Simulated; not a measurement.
## Magnetic state of GdPd3 from several starts

A self-consistent run ends on one state, which hangs on the start. Several orders of GdPd3 are therefore started and their energies compared.

Program: an electronic-structure code. Level of theory: PBEsol with U = 6 eV on Gd f; plane-wave spin-polarised DFT, collinear, default PAW files, self-consistent single point. Results are calculated unless marked as measured.

The database entry behind the starting cell differs from later determinations by our own check (about 0.3 % short), so it need not match the best structure at ambient conditions.

In doubt: couplings from runs with rigid moments are approximate, which bears on exchange couplings and what follows from them.

### 1. The starting structure

The structure is cubic, space group Pm-3m (No. 221). Conventional cell: a = 4.080 Å, b = 4.080 Å, c = 4.080 Å, α = 90.00°, β = 90.00°, γ = 90.00°. Nearest to Gd lie 12 Pd at 2.88 Å. Nearest to Pd lie 4 Gd at 2.88 Å and 8 Pd at 2.88 Å. Farther neighbours are not listed.

Structure file:

```cif
data_structure
_symmetry_space_group_name_H-M 'P 1'
_symmetry_Int_Tables_number 1
_cell_length_a 4.0800
_cell_length_b 4.0800
_cell_length_c 4.0800
_cell_angle_alpha 90.000
_cell_angle_beta 90.000
_cell_angle_gamma 90.000
_cell_volume 67.92
loop_
_atom_site_label
_atom_site_type_symbol
_atom_site_fract_x
_atom_site_fract_y
_atom_site_fract_z
_atom_site_occupancy
Gd1 Gd 0.00000 0.00000 0.00000 1
Pd2 Pd 0.00000 0.50000 0.50000 1
Pd3 Pd 0.50000 0.00000 0.50000 1
Pd4 Pd 0.50000 0.50000 0.00000 1
```

### 2. Order 1, typed as ferro +

The density is converged from the given moments; the state reached depends on that start.

All moments start parallel, the simplest order.

input.yaml reads:

```yaml
crystal:
  lattice:
    - [4.08, 0.0, 0.0]
    - [0.0, 4.08, 0.0]
    - [0.0, 0.0, 4.08]
  atoms:
    - { symbol: Gd, position: [0.0, 0.0, 0.0], spin: 7.0 }
    - { symbol: Pd, position: [0.0, 0.5, 0.5] }
    - { symbol: Pd, position: [0.5, 0.0, 0.5] }
    - { symbol: Pd, position: [0.5, 0.5, 0.0] }
magnetization:
  spin_polarized: true
kpoints:
  mp_grid: { grid: [10, 10, 10] }
hamiltonian:
  xc: pbesol
  hubbard:
    sites: [{ species: Gd, l: f, u_eff: 6.0 }]
    projectors: ortho-atomic
scf:
  occupations: { method: fermi_dirac, width: 0.1 }
  lower_state_search: "off"
checkpoint:
  write: ground.run
  compress: false
  write_wavefunctions: false
  write_every: 100000
```

Run with:

```bash
> dft run input.yaml --threads 4 --pin off --max-ram 8192MiB --backend cpu --events-out ev --progress --plain --runs-dir out
```

Numbers of over 12 decimals in the logs are rounded to 6 here.

Log:

```text
Engine: dft, aarch64-unknown-linux-gnu
Pseudopotentials: kind: paw
Pseudopotential: Gd, paw, valence charge 18, recommended cutoff 420 eV (normal), Gd.paw
Pseudopotential: Pd, paw, valence charge 18, recommended cutoff 420 eV (normal), Pd.paw
Functional definition: PBEsol
  exchange = pbesol_x
  correlation = pbesol_c
Crystal: 4 atoms, lattice volume = 67.917 Å³
Basis set: ecut = 420 eV, 1357 PW (Γ)
Bands: 48, of which v1, the nominal top of the filled ones, is band 36 counted from 1 (35 counted from 0)
Symmetry: 48 space group operations
Space group: Pm-3m (ITA 221), of the structure as read, at distance tolerance 4.1e-5 Å
Magnetic group: BNS 221.92 (UNI 1594), of the structure as read, at distance tolerance 4.1e-5 Å
k-points: 56 of 1000
Non-local potential: Gd, projectors of the file, l = 0: 3, l = 1: 2, l = 2: 2, l = 3: 3
Non-local potential: Pd, projectors of the file, l = 0: 2, l = 1: 2, l = 2: 2, l = 3: 1
PAW form: soft (Blöchl's): semilocal exchange-correlation on the pseudo side does not see the compensation charge
PAW frozen core: Gd, regenerated for the run's functional, and the local potential with it (the file was generated under x = pbe(κ = 0.804, μ = 0.219515), c = pbe(β = 0.066725))
PAW frozen core: Pd, regenerated for the run's functional, and the local potential with it (the file was generated under x = pbe(κ = 0.804, μ = 0.219515), c = pbe(β = 0.066725))
PAW one-centre angular grid: Gd, 590 points (default); XC on 64 Gauss nodes
PAW one-centre angular grid: Pd, 590 points (default); XC on 64 Gauss nodes
Initial density: superposition of atomic densities (chi_scale 0.1, normalization cell, long waves kept (reshape's long-wave potential 0.00 eV rms))
Starting moments: Σ|m| = 7 μB on 1 of 4 sites
Initial wavefunctions: pseudopotential atomic-orbital guess
Functional: x = pbesol(κ = 0.804, μ = 0.123457), c = pbesol(β = 0.046)
SCF iter   1: F=—  HF=-29973.653990 eV  |F-HF|=—  |Δ(HF+E_count)|=         —  Δρ=5.76e-1 (↑3.07e-1 ↓5.76e-1)  dr2=7.69e2  dr2_m=1.97e1  M=1.383 μB ∫|m|=1.653 μB  β_m=0.30  ethr=3.10e-3  ⟨swp⟩=6.0  Hψ=18873  notcnv=0
preconditioner: auto → Kerker (q_TF=auto, 2.755 Å⁻¹)  [metal: Δε(μ)=0.003 eV  Ē_g=9.409 eV  σ=0.100 eV  W_gap=0.01  n_scr=26 (ndim 8)  ℏωp=30.6 eV  f_vac=0.000  D(μ)=6.76/eV (n_scr^D=80)]
spin=Collinear: Kerker preconditioning applied to the charge; magnetization (m = ρ↑ − ρ↓) channel mixes plain (no charge-response kernel on spin).
SCF iter   2: F=—  HF=-30035.821243 eV  |F-HF|=—  |Δ(HF+E_count)|=    6.22e1  Δρ=6.06e-1 (↑6.06e-1 ↓3.45e-1)  dr2=6.05e2  dr2_m=1.25e1  M=0.759 μB ∫|m|=0.806 μB  β_m=0.30  ethr=3.10e-3  ⟨swp⟩=10.3  Hψ=20982  notcnv=1  defer=205
SCF iter   3: F=—  HF=-29947.523067 eV  |F-HF|=—  |Δ(HF+E_count)|=    8.83e1  Δρ=3.10e-1 (↑1.40e-1 ↓3.10e-1)  dr2=1.75e1  dr2_m=3.10e1  M=6.324 μB ∫|m|=6.558 μB  β_m=1.00  ethr=3.10e-3  ⟨swp⟩=5.5  Hψ=15630  notcnv=0  defer=225
SCF iter   4: F=—  HF=-29940.832229 eV  |F-HF|=—  |Δ(HF+E_count)|=    6.69e0  Δρ=7.15e-2 (↑5.98e-2 ↓7.15e-2)  dr2=6.01e-1  dr2_m=2.54e0  M=7.121 μB ∫|m|=7.302 μB  β_m=1.00  ethr=3.10e-3  ⟨swp⟩=5.1  Hψ=13544  notcnv=0  defer=230
SCF iter   5: F=—  HF=-29943.928303 eV  |F-HF|=—  |Δ(HF+E_count)|=    3.10e0  Δρ=1.45e-2 (↑1.45e-2 ↓8.27e-3)  dr2=1.53e-1  dr2_m=3.80e-2  M=7.127 μB ∫|m|=7.295 μB  β_m=0.30  ethr=8.35e-4  ⟨swp⟩=2.7  Hψ=9833  notcnv=0  defer=238
Mixer restart at iter 5: flushing history
spin-set hold released at iteration 5 (site moments contracting): the magnetisation degrees of freedom join the quasi-Newton model from the next iteration; the mixer history was flushed
SCF iter   6: F=—  HF=-29947.666593 eV  |F-HF|=—  |Δ(HF+E_count)|=    3.74e0  Δρ=6.04e-3 (↑6.04e-3 ↓5.09e-3)  dr2=4.65e-2  dr2_m=6.73e-3  M=7.119 μB ∫|m|=7.309 μB  β_m=0.61  ethr=2.12e-4  ⟨swp⟩=2.9  Hψ=10674  notcnv=0  defer=169
SCF iter   7: F=—  HF=-29951.067464 eV  |F-HF|=—  |Δ(HF+E_count)|=    3.40e0  Δρ=3.76e-3 (↑2.11e-3 ↓3.76e-3)  dr2=1.85e-2  dr2_m=9.78e-4  M=7.099 μB ∫|m|=7.298 μB  β_m=0.55  ethr=6.46e-5  ⟨swp⟩=3.0  Hψ=10158  notcnv=0  defer=165
SCF iter   8: F=—  HF=-29951.057611 eV  |F-HF|=—  |Δ(HF+E_count)|=   9.85e-3  Δρ=1.79e-3 (↑1.51e-3 ↓1.79e-3)  dr2=8.20e-4  dr2_m=1.54e-3  M=7.097 μB ∫|m|=7.291 μB  β_m=0.64  ethr=2.57e-5  ⟨swp⟩=2.5  Hψ=9965  notcnv=0  defer=167
SCF iter   9: F=—  HF=-29951.058197 eV  |F-HF|=—  |Δ(HF+E_count)|=   5.87e-4  Δρ=7.67e-4 (↑5.86e-4 ↓7.67e-4)  dr2=4.02e-4  dr2_m=2.21e-4  M=7.097 μB ∫|m|=7.290 μB  β_m=0.82  ethr=1.14e-6  ⟨swp⟩=2.4  Hψ=7299  notcnv=0  defer=167
SCF iter  10: F=—  HF=-29951.058326 eV  |F-HF|=—  |Δ(HF+E_count)|=   1.28e-4  Δρ=1.89e-4 (↑1.89e-4 ↓1.78e-4)  dr2=9.29e-5  dr2_m=2.84e-7  M=7.098 μB ∫|m|=7.289 μB  β_m=0.79  ethr=5.58e-7  ⟨swp⟩=2.0  Hψ=7777  notcnv=0  defer=167
SCF iter  11: F=—  HF=-29951.058310 eV  |F-HF|=—  |Δ(HF+E_count)|=   1.55e-5  Δρ=6.64e-5 (↑6.64e-5 ↓6.20e-5)  dr2=1.76e-5  dr2_m=3.11e-7  M=7.098 μB ∫|m|=7.289 μB  β_m=0.90  ethr=1.29e-7  ⟨swp⟩=2.1  Hψ=7210  notcnv=0  defer=167
SCF iter  12: F=—  HF=-29951.058306 eV  |F-HF|=—  |Δ(HF+E_count)|=   4.11e-6  Δρ=1.39e-5 (↑1.39e-5 ↓1.37e-5)  dr2=9.89e-7  dr2_m=1.51e-8  M=7.098 μB ∫|m|=7.289 μB  β_m=0.95  ethr=2.44e-8  ⟨swp⟩=2.2  Hψ=6879  notcnv=0  defer=167
iter 13 met the thresholds in force, and the SCF goes on: an eigenvalue changes by 0.58 meV, over its tolerance of 0.50 meV (output.eigenvalues, Limitations)
SCF iter  13: F=-29951.058306 eV  HF=-29951.058306 eV  |F-HF|=1.83e-8  |Δ(HF+E_count)|=   2.65e-7  Δρ=2.35e-6 (↑2.35e-6 ↓1.93e-6)  dr2=2.13e-8  dr2_m=6.05e-10  M=7.098 μB ∫|m|=7.289 μB  β_m=0.97  ethr=1.39e-10  ⟨swp⟩=9.7  Hψ=22387  notcnv=0
SCF iter  14: F=-29951.058306 eV  HF=-29951.058306 eV  |F-HF|=5.68e-10  |Δ(HF+E_count)|=   6.85e-9  Δρ=5.35e-7 (↑5.16e-7 ↓5.35e-7)  dr2=1.01e-9  dr2_m=6.86e-12  M=7.098 μB ∫|m|=7.289 μB  ethr=2.95e-11  ⟨swp⟩=1.1  Hψ=13214  notcnv=0
SCF 1 converged in 14 iterations: F = -29951.058306 eV  dr2 = 1.01e-9
  greatest PAW one-centre occupation: 0.999 electrons in one spin orbital (limit 2), on the Gd atom at site 0 (counted from 0), in its partial waves of l = 0
SCF converged after 14 iterations
an eigenvalue changed by more than its tolerance at an iteration that met the thresholds in force, so the SCF went on 1 time: the last check found none over its tolerance
Magnetization: 7.0977 μB (39.5489 up, 32.4511 down)
Absolute magnetization: 7.2891 μB (∫|ρ↑−ρ↓|, with the PAW one-centre terms)
Spin contamination: 0.0622 ħ² per cell (⟨S²⟩ above its minimum at these occupations)
Per-site moments (μB) at R_I (Å): [(7.027013, 1.190061), (-0.024898, 1.190061), (-0.024898, 1.190061), (-0.024898, 1.190061)]
Free energy (F): -29951.058306 eV
Harris-Foulkes:  -29951.058306 eV  (|F-HF|=5.68e-10)
Internal energy: -29951.003959 eV  (E = F + TS)
E sigma→0 (E₀):  -29951.031132 eV
Entropy (-TS):   -0.054347 eV (-13.587 meV/atom)
Fermi energy:    18.749044 eV
--- Per-component energies (eV) ---
  E_band       = -390.825288
  E_kinetic    = 1955.677882
  E_local      = -7172.526799  (includes V_loc(G=0)·N_el)
  E_nonlocal   = 945.752514
  E_hartree    = 2944.682348
  E_xc         = -738.998913
  E_vxc        = -891.559448  (∫ρ·V_xc dr)
  E_hubbard    = 0.167434  (on-site DFT+U / exact-exchange correction)
  E_vhub       = -20.804612  (the Hubbard potential's part of the band-sum identity)
  E_paw        = -17401.736616  (= ΣΔE_a)
  E_vpaw       = -1096.729679  (= ΣTr[D̂ρ^β])
  E_aug_tail   = 0.000553  (compensation charges beyond the density's cutoff)
  E_ewald      = -10485.591104
  E_core_change = 1.568743  (= ΣΔE_core)
  E_smearing   = -0.054347  (= −TS)
  E_closure    = 0.000000  (closes the sum)
  Σ components = -29951.058306   (vs F -29951.058306, Δ=0.00e0)
Occupation matrices written to <dir>
```

Run time: 12 s. Hardware: 4 threads of Arm Neoverse V1, shared host; peak memory 0.6 GiB; 42 s of CPU time.

Reading the cycles: dr2 is the Hartree energy of the density residual (eV), the measure of convergence; HF is the Harris–Foulkes estimate of the energy, which meets the free energy F at convergence.

Site moment by atom:

| atom | site moment (μB) |
| --- | --- |
| Gd1 | 7.03 |
| Pd2 | -0.02 |
| Pd3 | -0.02 |
| Pd4 | -0.02 |

The run ends ferromagnetic, with moments up to 7.03 μB.

### 3. Start 2: antiferro q=(1/2,1/2,1/2) +−

Wavevectors q are in fractions of the reciprocal vectors of the first cell as typed.

Now an order with opposed moments, at the same cutoff and smearing.

This order needs a doubled cell of 8 atoms.

input.yaml, the sections that differ from step 2:

```yaml
crystal:
  lattice:
    - [8.16, 0.0, 0.0]
    - [4.08, 4.08, 0.0]
    - [4.08, 0.0, 4.08]
  atoms:
    - { symbol: Gd, position: [0.0, 0.0, 0.0], spin: 7.0 }
    - { symbol: Gd, position: [0.5, 0.0, 0.0], spin: -7.0 }
    - { symbol: Pd, position: [0.5, 0.5, 0.5] }
    - { symbol: Pd, position: [0.0, 0.5, 0.5] }
    - { symbol: Pd, position: [0.0, 0.0, 0.5] }
    - { symbol: Pd, position: [0.5, 0.0, 0.5] }
    - { symbol: Pd, position: [0.0, 0.5, 0.0] }
    - { symbol: Pd, position: [0.5, 0.5, 0.0] }
kpoints:
  mp_grid: { grid: [5, 10, 10] }
# magnetization, hamiltonian, scf, checkpoint: as in step 2
```

Log:

```text
[...]
Crystal: 8 atoms, lattice volume = 135.835 Å³
Basis set: ecut = 420 eV, 2685 PW (Γ)
Bands: 95, of which v1, the nominal top of the filled ones, is band 72 counted from 1 (71 counted from 0)
[... 1 set-up line as in the run before ...]
[...]
k-points: 28 of 500
[...]
Starting moments: Σ|m| = 14 μB on 2 of 8 sites
Starting magnetic order: antiferromagnet; a translation exchanges its spin sublattices: spin-degenerate at every k-point
[...]
SCF iter   1: F=—  HF=-59947.545347 eV  |F-HF|=—  |Δ(HF+E_count)|=         —  Δρ=4.62e-1 (↑4.62e-1 ↓4.62e-1)  dr2=1.54e3  dr2_m=3.94e1  M=0.000 μB ∫|m|=3.145 μB  β_m=0.30  ethr=3.10e-3  ⟨swp⟩=5.2  Hψ=9353  notcnv=0  defer=46
[...]
SCF iter  14: F=-59902.118564 eV  HF=-59902.118564 eV  |F-HF|=1.77e-9  |Δ(HF+E_count)|=   2.51e-8  Δρ=6.74e-7 (↑6.74e-7 ↓6.74e-7)  dr2=3.18e-9  dr2_m=1.34e-11  M=0.000 μB ∫|m|=14.419 μB  ethr=6.94e-11  ⟨swp⟩=11.8  Hψ=11496  notcnv=0
SCF 1 converged in 14 iterations: F = -59902.118564 eV  dr2 = 3.18e-9
[...]
SCF converged after 14 iterations
Magnetization: 0.0000 μB (72.0000 up, 72.0000 down)
Absolute magnetization: 14.4121 μB (∫|ρ↑−ρ↓|, with the PAW one-centre terms)
[...]
Per-site moments (μB) at R_I (Å): [(7.025755, 1.190061), (-7.025755, 1.190061), (-3.8106117221017734e-16, 1.190061), (3.8106117221017734e-16, 1.190061), (-1.3131805792939897e-16, 1.190061), (1.3131805792939897e-16, 1.190061), (-2.0744302873040836e-16, 1.190061), (2.0744302873040836e-16, 1.190061)]
Free energy (F): -59902.118564 eV
[...]
Internal energy: -59902.007505 eV  (E = F + TS)
E sigma→0 (E₀):  -59902.063035 eV
Entropy (-TS):   -0.111059 eV (-13.882 meV/atom)
Fermi energy:    18.738230 eV
[...]
Occupation matrices written to <dir>
```

The job ended after 12 s (4 threads; peak memory 1 GiB).

Site moment by atom:

| atom | site moment (μB) |
| --- | --- |
| Gd1 | 7.03 |
| Gd2 | -7.03 |
| Pd3 | 0.00 |
| Pd4 | 0.00 |
| Pd5 | 0.00 |
| Pd6 | 0.00 |
| Pd7 | 0.00 |
| Pd8 | 0.00 |

The run ends antiferromagnetic, with moments up to 7.03 μB, 0.244 meV an atom below the first run in free energy.

### 4. Run 3 (antiferro q=(0,0,1/2) +−)

A self-consistent run from these starting moments shows which magnetic state they lead to.

This order needs a doubled cell of 8 atoms.

This run holds the same structure in another cell (a 8.160 → 4.080 Å, b 5.770 → 4.080 Å, c 5.770 → 8.160 Å, α 60.0 → 90.0°, β 45.0 → 90.0°, γ 45.0 → 90.0°).

input.yaml, the sections that differ from step 3:

```yaml
crystal:
  lattice:
    - [4.08, 0.0, 0.0]
    - [0.0, 4.08, 0.0]
    - [0.0, 0.0, 8.16]
  atoms:
    - { symbol: Gd, position: [0.0, 0.0, 0.0], spin: 7.0 }
    - { symbol: Gd, position: [0.0, 0.0, 0.5], spin: -7.0 }
    - { symbol: Pd, position: [0.0, 0.5, 0.25] }
    - { symbol: Pd, position: [0.0, 0.5, 0.75] }
    - { symbol: Pd, position: [0.5, 0.0, 0.25] }
    - { symbol: Pd, position: [0.5, 0.0, 0.75] }
    - { symbol: Pd, position: [0.5, 0.5, 0.0] }
    - { symbol: Pd, position: [0.5, 0.5, 0.5] }
kpoints:
  mp_grid: { grid: [10, 10, 5] }
# magnetization, hamiltonian, scf, checkpoint: as in step 3
```

Log:

```text
[...]
Crystal: 8 atoms, lattice volume = 135.835 Å³
Basis set: ecut = 420 eV, 2699 PW (Γ)
Bands: 95, of which v1, the nominal top of the filled ones, is band 72 counted from 1 (71 counted from 0)
Symmetry: 16 space group operations
[...]
k-points: 63 of 500
[...]
Starting moments: Σ|m| = 14 μB on 2 of 8 sites
[...]
Free energy (F): -59902.113164 eV
[...]
Internal energy: -59902.002473 eV  (E = F + TS)
E sigma→0 (E₀):  -59902.057818 eV
Entropy (-TS):   -0.110691 eV (-13.836 meV/atom)
Fermi energy:    18.746248 eV
[...]
Occupation matrices written to <dir>
[key lines of the parts left out:]
SCF converged after 14 iterations
Magnetization: 0.0000 μB (72.0000 up, 72.0000 down)
```

It took 27 s on 4 threads; peak memory 1.4 GiB.

Site moment by atom:

| atom | site moment (μB) |
| --- | --- |
| Gd1 | 7.02 |
| Gd2 | -7.02 |
| Pd3 | 0.00 |
| Pd4 | 0.00 |
| Pd5 | 0.00 |
| Pd6 | 0.00 |
| Pd7 | -0.01 |
| Pd8 | 0.01 |

The run ends antiferromagnetic, with moments up to 7.02 μB, 0.431 meV an atom above the first run in free energy.

### 5. Start 4: antiferro q=(0,1/2,1/2) +−

This order needs a doubled cell of 8 atoms.

This run holds the same structure in another cell (b 4.080 → 8.160 Å, c 8.160 → 5.770 Å, α 90.0 → 45.0°).

input.yaml, the sections that differ from step 4:

```yaml
crystal:
  lattice:
    - [4.08, 0.0, 0.0]
    - [0.0, 8.16, 0.0]
    - [0.0, 4.08, 4.08]
  atoms:
    - { symbol: Gd, position: [0.0, 0.0, 0.0], spin: 7.0 }
    - { symbol: Gd, position: [0.0, 0.5, 0.0], spin: -7.0 }
    - { symbol: Pd, position: [0.0, 0.0, 0.5] }
    - { symbol: Pd, position: [0.0, 0.5, 0.5] }
    - { symbol: Pd, position: [0.5, 0.75, 0.5] }
    - { symbol: Pd, position: [0.5, 0.25, 0.5] }
    - { symbol: Pd, position: [0.5, 0.25, 0.0] }
    - { symbol: Pd, position: [0.5, 0.75, 0.0] }
kpoints:
  mp_grid: { grid: [10, 5, 10] }
# magnetization, hamiltonian, scf, checkpoint: as in step 4
```

Log:

```text
[...]
Crystal: 8 atoms, lattice volume = 135.835 Å³
Basis set: ecut = 420 eV, 2665 PW (Γ)
Bands: 95, of which v1, the nominal top of the filled ones, is band 72 counted from 1 (71 counted from 0)
[... 1 set-up line as in the run before ...]
[...]
k-points: 72 of 500
[...]
Starting moments: Σ|m| = 14 μB on 2 of 8 sites
[...]
Free energy (F): -59902.115337 eV
[...]
Internal energy: -59902.004188 eV  (E = F + TS)
E sigma→0 (E₀):  -59902.059763 eV
Entropy (-TS):   -0.111149 eV (-13.894 meV/atom)
Fermi energy:    18.744706 eV
[...]
Occupation matrices written to <dir>
[key lines of the parts left out:]
SCF converged after 14 iterations
Magnetization: 0.0000 μB (72.0000 up, 72.0000 down)
```

Wall time 34 s (4 threads); peak memory 1.6 GiB; 2.2 min of CPU time.

The run ends antiferromagnetic, with moments up to 7.02 μB, 0.159 meV an atom above the first run in free energy.

### 6. Energies of the orders

Lowest of the starts tried; no proof of the ground state. Ranking, by row:

| typed order | final state | order kept | energy over the lowest (meV an atom) | energy (meV a magnetic atom) | largest moment (μB) | net moment (μB a cell) | atoms |
| --- | --- | --- | --- | --- | --- | --- | --- |
| antiferro q=(1/2,1/2,1/2) +- | antiferromagnetic | yes | 0 | 0 | 7.026 | 0 | 8 |
| ferro + | ferromagnetic | yes | 0.244 | 0.976 | 7.027 | 7.098 | 4 |
| antiferro q=(0,1/2,1/2) +- | antiferromagnetic | yes | 0.403 | 1.614 | 7.024 | 0 | 8 |
| antiferro q=(0,0,1/2) +- | antiferromagnetic | yes | 0.675 | 2.7 | 7.022 | 0 | 8 |

### 7. Against a Heisenberg model

Couplings from a run on the lowest state (rigid moments), the nearest shells, then any above a tenth of the largest J:

| pair | distance (Å) | mean J (meV) | range within the shell (meV) |
| --- | --- | --- | --- |
| Gd–Gd | 4.08 | -0.201 | 0 |
| Gd–Gd | 5.77 | 0.0545 | 0 |
| Gd–Gd | 7.07 | 0.0303 | 0 |
| Gd–Gd | 8.16 | 0.0205 | 0 |
| Gd–Gd | 9.12 | 0.00749 | 0 |

With E = −Σ J e·e over ordered pairs, summed pair by pair out to 9.99 Å, the orders cost (meV a magnetic atom):

| typed order | self-consistent | from the couplings |
| --- | --- | --- |
| antiferro q=(1/2,1/2,1/2) +- | 0.0 | 0.0 |
| ferro + | 1.0 | 1.6 |
| antiferro q=(0,1/2,1/2) +- | 1.6 | 1.2 |
| antiferro q=(0,0,1/2) +- | 2.7 | 2.4 |

### 8. Summary of results

```
lowest state found                : antiferromagnetic (typed antiferro q=(1/2,1/2,1/2) +−)
largest site moment in that state : 7.03 μB
net moment a cell in that state   : 0 μB
next state                        : ferromagnetic, 0.976 meV a magnetic atom higher
```

Of the runs that finished, the antiferromagnetic state from the start «antiferro q=(1/2,1/2,1/2) +−» lies lowest, with moments up to 7.03 μB, 0.98 meV a magnetic atom below the next, a ferromagnetic state. The two lowest states lie so close that the mesh, the functional or spin–orbit coupling could swap them. The moments on Gd change by no more than 1 % between the orders, so they keep their size. The couplings rank the orders otherwise than the self-consistent runs; why was not tested. These are free energies at a smearing of 0.1 eV; extrapolated to zero width the step to the next state is 0.385 meV a magnetic atom.

**Limits.** Only free energies at a smearing of 0.1 eV are compared; with states at the Fermi level the differences shift at zero width. Only 4 distinct collinear end states were compared; further patterns, canted and longer-period orders are not in the ranking. The cell is a database entry; whether it is the phase that this substance takes at low temperature was not checked, so the results belong to this structure alone. The program's own search for lower states was off in the run that this rests on. The 4f shell is half filled, so it carries no orbital moment to first order.

[Logs and program files are shortened in this print: banners, set-up blocks, solver, clock and traceback lines can be left out without a mark of their own.]

[Logs are printed without paths, hosts, clocks, repeated set-up lines and the standing remarks that a program may print on its own settings, such as how far it seeks lower states.]

[Hosts, paths, dates, database ids (printed as entryN), source tags and the programs' standing remarks are cut or masked in the printed files.]

[Where a cell is said to come from a database of computed structures, the database is the Materials Project.]
